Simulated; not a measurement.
# Collinear magnetic orders of NaCrO2, part 2 of 2

A self-consistent run ends on one state, which hangs on the start. Several orders of NaCrO2 are therefore started and their energies compared.

Plane-wave spin-polarised DFT; first run at PBE with U = 3.5 eV on Cr d; each input names its own settings.

So far, largest site moment (μB): step 2 (start 1: ferro +) 2.50.

In doubt: couplings from runs with rigid moments are approximate, which bears on exchange couplings and what follows from them.

## Step 3: Order 2, typed as antiferro q=(1/2,1/2,1/2) +−

Level of this step: PBE with U = 3.5 eV on Cr d; plane-wave spin-polarised DFT, collinear, PAW, self-consistent single point; PAW set soft_1.

Wavevectors q are in fractions of the reciprocal vectors of the first cell as typed.

Opposed moments come next; the k mesh has the same density, so that energies compare.

The shells start from the occupation matrices of the lowest run so far, in the hope that the orders share one orbital state.

The cell is doubled to 8 atoms to hold this order.

File input.yaml:

```yaml
crystal:
  lattice:
    - [2.9725, 1.716174, 10.6436]
    - [0.0, 1.716174, 10.6436]
    - [1.48625, -0.858087, 10.6436]
  atoms:
    - { symbol: Na, position: [0.75, 0.5, 0.5] }
    - { symbol: Na, position: [0.25, 0.5, 0.5] }
    - { symbol: Cr, position: [0.0, 0.0, 0.0], spin: 3.0 }
    - { symbol: Cr, position: [0.5, 0.0, 0.0], spin: -3.0 }
    - { symbol: O, position: [0.86640186, 0.26719628, 0.26719628] }
    - { symbol: O, position: [0.36640186, 0.26719628, 0.26719628] }
    - { symbol: O, position: [0.63359814, 0.73280372, 0.73280372] }
    - { symbol: O, position: [0.13359814, 0.73280372, 0.73280372] }
magnetization:
  spin_polarized: true
kpoints:
  mp_grid: { grid: [5, 10, 10] }
hamiltonian:
  xc: pbe
  hubbard:
    occupation_matrices:
      a1_more:
        matrix:
          - [0.992, 0.0, 0.0, 0.0, 0.0]
          - [0.0, 0.584, 0.0, 0.0, 0.3112]
          - [0.0, 0.0, 0.584, 0.3112, 0.0]
          - [0.0, 0.0, 0.3112, 0.7534, 0.0]
          - [0.0, 0.3112, 0.0, 0.0, 0.7534]
      a1_less:
        matrix:
          - [0.0806, 0.0, 0.0, 0.0, 0.0]
          - [0.0, 0.1773, 0.0, 0.0, -0.0751]
          - [0.0, 0.0, 0.1773, -0.0751, 0.0]
          - [0.0, 0.0, -0.0751, 0.1463, 0.0]
          - [0.0, -0.0751, 0.0, 0.0, 0.1463]
    sites:
      - { site: 2, l: d, u_eff: 3.5, starting_ns: [{ spin: up, occupation_matrix: a1_more }, { spin: down, occupation_matrix: a1_less }] }
      - { site: 3, l: d, u_eff: 3.5, starting_ns: [{ spin: up, occupation_matrix: a1_less }, { spin: down, occupation_matrix: a1_more }] }
    projectors: ortho-atomic
  pseudopotentials: { kind: paw, paw: { folder: soft_1 } }
scf:
  occupations: { method: fermi_dirac, width: 0.05 }
  lower_state_search: "off"
checkpoint:
  write: ground.run
  compress: false
  write_wavefunctions: false
  write_every: 100000
```

Command:

```console
$ dft run input.yaml --threads 4 --pin off --max-ram 8192MiB --backend cpu --events-out ev --progress --plain --runs-dir out
```

Numbers of over 12 decimals in the logs are rounded to 6 here.

Log:

```text
[...]
Crystal: 8 atoms, lattice volume = 81.445 Å³
Basis set: ecut = 420 eV, 1559 PW (Γ), FFT grids on a1−a3, a2−a3, a3
Bands: 46, of which v1, the nominal top of the filled ones, is band 35 counted from 1 (34 counted from 0)
Symmetry: 12 space group operations
[...]
k-points: 58 of 500
[...]
Starting moments: Σ|m| = 6 μB on 2 of 8 sites
Starting magnetic order: antiferromagnet; a translation exchanges its spin sublattices: spin-degenerate at every k-point
[...]
the translation (0.5, 0, 0) carries every atom to within crystal.symmetry.tolerance of an atom of its element with the starting moment reversed, but both spin channels are solved: the dense FFT box has an odd point count along it
SCF iter   1: F=—  HF=-11999.473051 eV  |F-HF|=—  |Δ(HF+E_count)|=         —  Δρ=5.32e-2 (↑5.32e-2 ↓5.32e-2)  dr2=6.05e0  dr2_m=7.05e-1  M=0.000 μB ∫|m|=6.213 μB  β_m=1.00  ethr=3.10e-3  ⟨swp⟩=5.6  Hψ=17478  notcnv=0  defer=31
[...]
spin=Collinear: Resta preconditioning applied to the charge; magnetization (m = ρ↑ − ρ↓) channel mixes plain (no charge-response kernel on spin).
SCF iter   2: F=—  HF=-11999.498084 eV  |F-HF|=—  |Δ(HF+E_count)|=   2.50e-2  Δρ=2.70e-2 (↑2.70e-2 ↓2.70e-2)  dr2=2.08e0  dr2_m=9.21e-3  M=0.000 μB ∫|m|=6.328 μB  β_m=1.00  ethr=3.10e-3  ⟨swp⟩=2.0  Hψ=11184  notcnv=0  defer=300
[...]
SCF iter  15: F=—  HF=-11999.397554 eV  |F-HF|=—  |Δ(HF+E_count)|=   7.32e-5  Δρ=1.89e-4 (↑1.89e-4 ↓1.89e-4)  dr2=6.36e-7  dr2_m=2.65e-5  M=0.000 μB ∫|m|=6.321 μB  β_m=0.30  ethr=5.93e-10  ⟨swp⟩=2.0  Hψ=9058  notcnv=0  defer=328
[...]
spin-set hold released at iteration 15 (site moments' squared step at or under half its running peak, from the soft ceiling on): the magnetisation degrees of freedom join the quasi-Newton model from the next iteration; the mixer history was flushed
SCF iter  16: F=—  HF=-11999.397595 eV  |F-HF|=—  |Δ(HF+E_count)|=   4.10e-5  Δρ=1.62e-4 (↑1.62e-4 ↓1.62e-4)  dr2=3.36e-7  dr2_m=1.94e-5  M=0.000 μB ∫|m|=6.320 μB  β_m=0.64  ethr=5.93e-10  ⟨swp⟩=2.0  Hψ=9058  notcnv=0  defer=328
[...]
SCF iter  19: F=-11999.397655 eV  HF=-11999.397655 eV  |F-HF|=1.67e-10  |Δ(HF+E_count)|=   8.50e-7  Δρ=5.12e-6 (↑5.12e-6 ↓5.12e-6)  dr2=8.76e-9  dr2_m=1.68e-8  M=0.000 μB ∫|m|=6.312 μB  ethr=1.43e-10  ⟨swp⟩=1.3  Hψ=14935  notcnv=0
SCF 1 converged in 19 iterations: F = -11999.397655 eV  dr2 = 8.76e-9
[...]
SCF converged after 19 iterations
Magnetization: 0.0000 μB (35.0000 up, 35.0000 down)
Absolute magnetization: 6.3159 μB (∫|ρ↑−ρ↓|, with the PAW one-centre terms)
[...]
Per-site moments (μB) at R_I (Å): [(-3.5095952173535686e-8, 0.969266), (-3.5095952354187545e-8, 0.969266), (2.497119, 0.831184), (-2.497120, 0.831184), (0.022324, 0.831184), (-0.022325, 0.831184), (-0.022325, 0.831184), (0.022324, 0.831184)]
Free energy (F): -11999.397655 eV
[...]
Internal energy: -11999.397655 eV  (E = F + TS)
E sigma→0 (E₀):  -11999.397655 eV
Fermi energy:    10.952521 eV
[...]
--- Specified on-site occupations, and those of the state reported ---
  electrons in the specified blocks: 8.7892 specified, 8.7890 found
  site 3 (l=d) ↓: largest change of an orbital's occupation 0.0002; electrons 3.6668 specified, 3.6664 found; spectral distance 0.0003
  site 2 (l=d) ↑: largest change of an orbital's occupation 0.0002; electrons 3.6668 specified, 3.6664 found; spectral distance 0.0003
[...]
Occupation matrices written to <dir>
```

It took 5 s on 4 threads of Intel Xeon 6975P-C (Granite Rapids), shared host; peak memory 0.7 GiB.

Site moment by atom:

```csv
atom,site moment (μB)
Na1,0.00
Na2,0.00
Cr3,2.50
Cr4,-2.50
O5,0.02
O6,-0.02
O7,-0.02
O8,0.02
```

The run ends antiferromagnetic, with moments up to 2.50 μB.

## Step 4: Run 3 (antiferro q=(0,0,1/2) +−)

A self-consistent run from these starting moments shows which magnetic state they lead to.

To compare like with like, the orbital state of the lowest run so far is carried over.

This order needs a doubled cell of 8 atoms.

This run holds the same structure in another cell (a 11.183 → 5.592 Å, b 10.781 → 5.592 Å, c 10.781 → 11.183 Å, α 15.8 → 30.8°, β 15.4 → 30.8°, γ 15.4 → 30.8°).

input.yaml, the sections that differ from step 3:

```yaml
crystal:
  lattice:
    - [1.48625, 0.858087, 5.3218]
    - [-1.48625, 0.858087, 5.3218]
    - [0.0, -3.432348, 10.6436]
  atoms:
    - { symbol: Na, position: [0.5, 0.5, 0.25] }
    - { symbol: Na, position: [0.5, 0.5, 0.75] }
    - { symbol: Cr, position: [0.0, 0.0, 0.0], spin: 3.0 }
    - { symbol: Cr, position: [0.0, 0.0, 0.5], spin: -3.0 }
    - { symbol: O, position: [0.26719628, 0.26719628, 0.13359814] }
    - { symbol: O, position: [0.26719628, 0.26719628, 0.63359814] }
    - { symbol: O, position: [0.73280372, 0.73280372, 0.36640186] }
    - { symbol: O, position: [0.73280372, 0.73280372, 0.86640186] }
kpoints:
  mp_grid: { grid: [10, 10, 5] }
# magnetization, hamiltonian, scf, checkpoint: as in step 3
```

Log:

```text
[...]
Crystal: 8 atoms, lattice volume = 81.445 Å³
Basis set: ecut = 420 eV, 1575 PW (Γ), FFT grids on a1−a2, a2, −a1−a2+a3
Bands: 46, of which v1, the nominal top of the filled ones, is band 35 counted from 1 (34 counted from 0)
Symmetry: 4 space group operations
[...]
k-points: 141 of 500
[...]
Starting moments: Σ|m| = 6 μB on 2 of 8 sites
[...]
Free energy (F): -11999.424219 eV
[...]
Internal energy: -11999.424219 eV  (E = F + TS)
E sigma→0 (E₀):  -11999.424219 eV
Fermi energy:    10.885231 eV
[...]
--- Specified on-site occupations, and those of the state reported ---
  electrons in the specified blocks: 8.7892 specified, 8.7940 found
[...]
Occupation matrices written to <dir>
[key lines of the parts left out:]
SCF converged after 14 iterations
Magnetization: 0.0000 μB (35.0000 up, 35.0000 down)
```

The job ended after 6.4 s (4 threads; peak memory 1 GiB).

Site moment by atom:

```csv
atom,site moment (μB)
Na1,0.00
Na2,0.00
Cr3,2.46
Cr4,-2.46
O5,0.00
O6,0.00
O7,0.00
O8,0.00
```

The run ends antiferromagnetic, with moments up to 2.46 μB, 3.30 meV an atom below the first run in free energy.

## Step 5: Run 4 (antiferro q=(0,1/2,1/2) +−)

A self-consistent run from these starting moments shows which magnetic state they lead to.

The shells start from the occupation matrices of the lowest run so far, in the hope that the orders share one orbital state.

The cell is doubled to 8 atoms to hold this order.

This run holds the same structure in another cell (b 5.592 → 11.183 Å, c 11.183 → 10.781 Å, α 30.8 → 15.4°, β 30.8 → 27.0°).

File input.yaml:

```yaml
crystal:
  lattice:
    - [1.48625, 0.858087, 5.3218]
    - [-2.9725, 1.716174, 10.6436]
    - [-1.48625, -0.858087, 10.6436]
  atoms:
    - { symbol: Na, position: [0.5, 0.0, 0.5] }
    - { symbol: Na, position: [0.5, 0.5, 0.5] }
    - { symbol: Cr, position: [0.0, 0.0, 0.0], spin: 3.0 }
    - { symbol: Cr, position: [0.0, 0.5, 0.0], spin: -3.0 }
    - { symbol: O, position: [0.26719628, 0.0, 0.26719628] }
    - { symbol: O, position: [0.26719628, 0.5, 0.26719628] }
    - { symbol: O, position: [0.73280372, 0.0, 0.73280372] }
    - { symbol: O, position: [0.73280372, 0.5, 0.73280372] }
magnetization:
  spin_polarized: true
kpoints:
  mp_grid: { grid: [10, 5, 10] }
hamiltonian:
  xc: pbe
  hubbard:
    occupation_matrices:
      a1_more:
        matrix:
          - [0.9903, 0.0, 0.0025, -0.0025, 0.0]
          - [0.0, 0.5852, 0.0, 0.0, 0.3198]
          - [0.0025, 0.0, 0.5863, 0.3112, 0.0]
          - [-0.0025, 0.0, 0.3112, 0.7501, 0.0]
          - [0.0, 0.3198, 0.0, 0.0, 0.7347]
      a1_less:
        matrix:
          - [0.0855, 0.0, -0.0001, -0.002, 0.0]
          - [0.0, 0.1896, 0.0, 0.0, -0.0787]
          - [-0.0001, 0.0, 0.1823, -0.0759, 0.0]
          - [-0.002, 0.0, -0.0759, 0.1464, 0.0]
          - [0.0, -0.0787, 0.0, 0.0, 0.1466]
    sites:
      - { site: 2, l: d, u_eff: 3.5, starting_ns: [{ spin: up, occupation_matrix: a1_more }, { spin: down, occupation_matrix: a1_less }] }
      - { site: 3, l: d, u_eff: 3.5, starting_ns: [{ spin: up, occupation_matrix: a1_less }, { spin: down, occupation_matrix: a1_more }] }
    projectors: ortho-atomic
  pseudopotentials: { kind: paw, paw: { folder: soft_1 } }
scf:
  occupations: { method: fermi_dirac, width: 0.05 }
  lower_state_search: "off"
checkpoint:
  write: ground.run
  compress: false
  write_wavefunctions: false
  write_every: 100000
```

Log:

```text
Warning: crystal.symmetry: narrowed to the stabiliser of the occupation matrices — unitary ops 4 → 2, anti-unitary 4 → 2; lowered by the specified shells (site 2, l: d), (site 3, l: d); largest admitted image defect 4.4e-16, smallest excluded 1.2e-2 — at a splitting's scale: the group the occupation matrices' own texture admits
[...]
Crystal: 8 atoms, lattice volume = 81.445 Å³
[...]
Free energy (F): -11999.423813 eV
[...]
Internal energy: -11999.423813 eV  (E = F + TS)
E sigma→0 (E₀):  -11999.423813 eV
Fermi energy:    10.867783 eV
[...]
--- Specified on-site occupations, and those of the state reported ---
  electrons in the specified blocks: 8.7940 specified, 8.7940 found
[...]
Occupation matrices written to <dir>
[key lines of the parts left out:]
SCF converged after 14 iterations
Magnetization: 0.0000 μB (35.0000 up, 35.0000 down)
```

It took 11 s on 4 threads; peak memory 1.5 GiB.

The run ends antiferromagnetic, with moments up to 2.46 μB, 3.25 meV an atom below the first run in free energy.

## Step 6: Run 5 (ferro +)

An open shell under U can end in several orbital states, so this order is run again from the occupation matrices of the lowest run so far.

File input.yaml:

```yaml
crystal:
  lattice:
    - [1.48625, 0.858087, 5.3218]
    - [-1.48625, 0.858087, 5.3218]
    - [0.0, -1.716174, 5.3218]
  atoms:
    - { symbol: Na, position: [0.5, 0.5, 0.5] }
    - { symbol: Cr, position: [0.0, 0.0, 0.0], spin: 3.0 }
    - { symbol: O, position: [0.26719628, 0.26719628, 0.26719628] }
    - { symbol: O, position: [0.73280372, 0.73280372, 0.73280372] }
magnetization:
  spin_polarized: true
kpoints:
  mp_grid: { grid: [10, 10, 10] }
hamiltonian:
  xc: pbe
  hubbard:
    occupation_matrices:
      a1_more:
        matrix:
          - [0.9903, 0.0, 0.0025, -0.0025, 0.0]
          - [0.0, 0.5852, 0.0, 0.0, 0.3198]
          - [0.0025, 0.0, 0.5863, 0.3112, 0.0]
          - [-0.0025, 0.0, 0.3112, 0.7501, 0.0]
          - [0.0, 0.3198, 0.0, 0.0, 0.7347]
      a1_less:
        matrix:
          - [0.0855, 0.0, -0.0001, -0.002, 0.0]
          - [0.0, 0.1896, 0.0, 0.0, -0.0787]
          - [-0.0001, 0.0, 0.1823, -0.0759, 0.0]
          - [-0.002, 0.0, -0.0759, 0.1464, 0.0]
          - [0.0, -0.0787, 0.0, 0.0, 0.1466]
    sites:
      - { site: 1, l: d, u_eff: 3.5, starting_ns: [{ spin: up, occupation_matrix: a1_more }, { spin: down, occupation_matrix: a1_less }] }
    projectors: ortho-atomic
  pseudopotentials: { kind: paw, paw: { folder: soft_1 } }
scf:
  occupations: { method: fermi_dirac, width: 0.05 }
  lower_state_search: "off"
checkpoint:
  write: ground.run
  compress: false
  write_wavefunctions: false
  write_every: 100000
```

Log:

```text
[...]
Crystal: 4 atoms, lattice volume = 40.722 Å³
Basis set: ecut = 420 eV, 785 PW (Γ), FFT grids on a1−a3, a2−a3, a3
Bands: 23, of which v1, the nominal top of the filled ones, is band 18 counted from 1 (17 counted from 0)
Symmetry: 4 space group operations
k-points: 282 of 1000
[...]
Starting moments: Σ|m| = 3 μB on 1 of 4 sites
[...]
Free energy (F): -5999.698913 eV
[...]
Internal energy: -5999.698913 eV  (E = F + TS)
E sigma→0 (E₀):  -5999.698913 eV
Fermi energy:    10.935801 eV
[...]
--- Specified on-site occupations, and those of the state reported ---
  electrons in the specified blocks: 4.3970 specified, 4.3945 found
[...]
Occupation matrices written to <dir>
[key lines of the parts left out:]
SCF converged after 19 iterations
Magnetization: 3.0000 μB (19.0000 up, 16.0000 down)
```

Elapsed: 6.6 s, on 4 threads; peak memory 0.73 GiB; 25 s of CPU time.

The run ends ferromagnetic, with moments up to 2.50 μB.

It ends on the same state as the earlier run of this order.

## Step 7: Run 6 (antiferro q=(1/2,1/2,1/2) +−)

An open shell under U can end in several orbital states, so this order is run again from the occupation matrices of the lowest run so far.

File input.yaml:

```yaml
crystal:
  lattice:
    - [2.9725, 1.716174, 10.6436]
    - [0.0, 1.716174, 10.6436]
    - [1.48625, -0.858087, 10.6436]
  atoms:
    - { symbol: Na, position: [0.75, 0.5, 0.5] }
    - { symbol: Na, position: [0.25, 0.5, 0.5] }
    - { symbol: Cr, position: [0.0, 0.0, 0.0], spin: 3.0 }
    - { symbol: Cr, position: [0.5, 0.0, 0.0], spin: -3.0 }
    - { symbol: O, position: [0.86640186, 0.26719628, 0.26719628] }
    - { symbol: O, position: [0.36640186, 0.26719628, 0.26719628] }
    - { symbol: O, position: [0.63359814, 0.73280372, 0.73280372] }
    - { symbol: O, position: [0.13359814, 0.73280372, 0.73280372] }
magnetization:
  spin_polarized: true
kpoints:
  mp_grid: { grid: [5, 10, 10] }
hamiltonian:
  xc: pbe
  hubbard:
    occupation_matrices:
      a1_more:
        matrix:
          - [0.9903, 0.0, 0.0025, -0.0025, 0.0]
          - [0.0, 0.5852, 0.0, 0.0, 0.3198]
          - [0.0025, 0.0, 0.5863, 0.3112, 0.0]
          - [-0.0025, 0.0, 0.3112, 0.7501, 0.0]
          - [0.0, 0.3198, 0.0, 0.0, 0.7347]
      a1_less:
        matrix:
          - [0.0855, 0.0, -0.0001, -0.002, 0.0]
          - [0.0, 0.1896, 0.0, 0.0, -0.0787]
          - [-0.0001, 0.0, 0.1823, -0.0759, 0.0]
          - [-0.002, 0.0, -0.0759, 0.1464, 0.0]
          - [0.0, -0.0787, 0.0, 0.0, 0.1466]
    sites:
      - { site: 2, l: d, u_eff: 3.5, starting_ns: [{ spin: up, occupation_matrix: a1_more }, { spin: down, occupation_matrix: a1_less }] }
      - { site: 3, l: d, u_eff: 3.5, starting_ns: [{ spin: up, occupation_matrix: a1_less }, { spin: down, occupation_matrix: a1_more }] }
    projectors: ortho-atomic
  pseudopotentials: { kind: paw, paw: { folder: soft_1 } }
scf:
  occupations: { method: fermi_dirac, width: 0.05 }
  lower_state_search: "off"
checkpoint:
  write: ground.run
  compress: false
  write_wavefunctions: false
  write_every: 100000
```

Log:

```text
[...]
Crystal: 8 atoms, lattice volume = 81.445 Å³
Basis set: ecut = 420 eV, 1559 PW (Γ), FFT grids on a1−a3, a2−a3, a3
Bands: 46, of which v1, the nominal top of the filled ones, is band 35 counted from 1 (34 counted from 0)
Symmetry: 4 space group operations
k-points: 141 of 500
[...]
Starting moments: Σ|m| = 6 μB on 2 of 8 sites
[...]
Free energy (F): -11999.397655 eV
[...]
Internal energy: -11999.397655 eV  (E = F + TS)
E sigma→0 (E₀):  -11999.397655 eV
Fermi energy:    10.952531 eV
[...]
--- Specified on-site occupations, and those of the state reported ---
  electrons in the specified blocks: 8.7940 specified, 8.7890 found
[...]
Occupation matrices written to <dir>
[key lines of the parts left out:]
SCF converged after 18 iterations
Magnetization: 0.0000 μB (35.0000 up, 35.0000 down)
```

Elapsed: 11 s, on 4 threads; peak memory 1.1 GiB.

The run ends antiferromagnetic, with moments up to 2.50 μB.

It ends on the same state as the earlier run of this order.

## Step 8: Ranking

Lowest of the starts tried; no proof of the ground state. Ranking, by row:

```csv
typed order,final state,order kept,energy over the lowest (meV an atom),energy (meV a magnetic atom),largest moment (μB),net moment (μB a cell),atoms
"antiferro q=(0,0,1/2) +-",antiferromagnetic,yes,0,0,2.459,0,8
"antiferro q=(0,1/2,1/2) +-",antiferromagnetic,yes,0.051,0.203,2.459,0,8
ferro +,ferromagnetic,yes,3.299,13.2,2.498,3,4
"antiferro q=(1/2,1/2,1/2) +-",antiferromagnetic,yes,3.32,13.28,2.497,0,8
```

## Step 9: Against a Heisenberg model

Couplings from a run on the lowest state (rigid moments), the nearest shells, then any above a tenth of the largest J:

```csv
pair,distance (Å),mean J (meV),range within the shell (meV)
Cr–Cr,2.97,-0.954,0.40
Cr–Cr,5.15,0.0495,0.011
Cr–Cr,5.59,0.00515,0
Cr–Cr,5.95,-0.244,0.015
Cr–Cr,6.33,-0.0161,0
Cr–Cr,7.00,0.00801,0
Cr–Cr,7.86,0.00285,0
Cr–Cr,8.16,2.3e-4,0
```

With E = −Σ J e·e over ordered pairs, summed pair by pair out to 11.72 Å, the orders cost (meV a magnetic atom):

```csv
typed order,self-consistent,from the couplings
"antiferro q=(0,0,1/2) +-",0.0,0.0
"antiferro q=(0,1/2,1/2) +-",0.2,1.9
ferro +,13.2,8.4
"antiferro q=(1/2,1/2,1/2) +-",13.3,8.4
```

## Step 10: Outcome

```
lowest state found                : antiferromagnetic (typed antiferro q=(0,0,1/2) +−)
largest site moment in that state : 2.46 μB
net moment a cell in that state   : 0 μB
next state                        : antiferromagnetic, 0.203 meV a magnetic atom higher
```

In words: Of the runs that finished, the antiferromagnetic state from the start «antiferro q=(0,0,1/2) +−» lies lowest, with moments up to 2.46 μB, 0.20 meV a magnetic atom below the next, another antiferromagnetic state. The two lowest states lie so close that the mesh, the functional or spin–orbit coupling could swap them. The moments on Cr change by no more than 2 % between the orders, so they keep their size. A coupling run on the lowest state with moments reads a negative rotation (-4.8 meV a cell at q = (0.14, -0.14, 0.00) of its cell, a point of a coarse mesh), so another order, collinear or not, may lie lower; for orders in the ranking the self-consistent energies outweigh this reading. The couplings rank the orders as the self-consistent runs do; the largest miss is 4.85 meV, on an order at 13.3 meV.

Caveats: Only 4 distinct end states were reached, which is no proof of the ground state: further patterns and wavevectors are not in the ranking. The cell is a database entry; whether it is the phase that this substance takes at low temperature was not checked, so the results belong to this structure alone. The program's own search for lower states was off in the run that this rests on.

[Logs and program files are shortened in this print: banners, set-up blocks, solver, clock and traceback lines can be left out without a mark of their own.]

[Logs are printed without paths, hosts, clocks, repeated set-up lines and the standing remarks that a program may print on its own settings, such as how far it seeks lower states.]

[Hosts, paths, dates, database ids (printed as entryN), source tags and the programs' standing remarks are cut or masked in the printed files.]

[Where a cell is said to come from a database of computed structures, the database is the Materials Project.]
